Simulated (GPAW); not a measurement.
An input for GPAW 26.7.0 (GaAs (P6_3mc)):

```python
import json
import numpy as np
from gpaw.mpi import world
from gpaw import GPAW

calc = GPAW('gs.gpw').fixed_density(kpts={'size': (6, 6, 4), 'gamma': True},
    nbands=140,
    convergence={'bands': 120},
    txt='nscf.txt')
calc.write('full.gpw', mode='all')
res = {}
kpts = calc.get_ibz_k_points()
res['kpts'] = kpts
res['eigenvalues'] = [calc.get_eigenvalues(kpt=k) for k in range(len(kpts))]
res['n_electrons'] = calc.get_number_of_electrons()

if world.rank == 0:
    with open('result.json', 'w') as f:
        json.dump(res, f, default=lambda x: x.tolist())
```

```sh
mpirun -n 8 gpaw python run.py
```

The stored states that it reads are on a 6×6×4 mesh. It takes space group P6_3mc (No. 186, hexagonal). The conventional cell has a = 3.994 Å, b = 3.994 Å, c = 6.586 Å, α = 90.00°, β = 90.00°, γ = 120.00°. Nearest to Ga lie 4 As at 2.45 to 2.46 Å. As has 4 Ga at 2.45 to 2.46 Å nearest. Farther neighbours are not listed.

Q: Estimate wall time and host memory on 8 MPI ranks of AMD EPYC 7R13 (Zen 3), shared host.

It took 16 s; on shared hardware allow 7.8 s to 31 s. Peak host memory was 1.6 GiB.

[Paths, hosts, dates, memory and timing lines, banners, echoed tables and standing remarks are left out of the program output.]

[Logs are printed without paths, hosts, clocks, repeated set-up lines and the standing remarks that a program may print on its own settings, such as how far it seeks lower states.]

[Runs of the session that timed out or met a known fault of the program may be left out.]

[Hosts, paths, dates, database ids (printed as entryN), source tags and the programs' standing remarks are cut or masked in the printed files.]
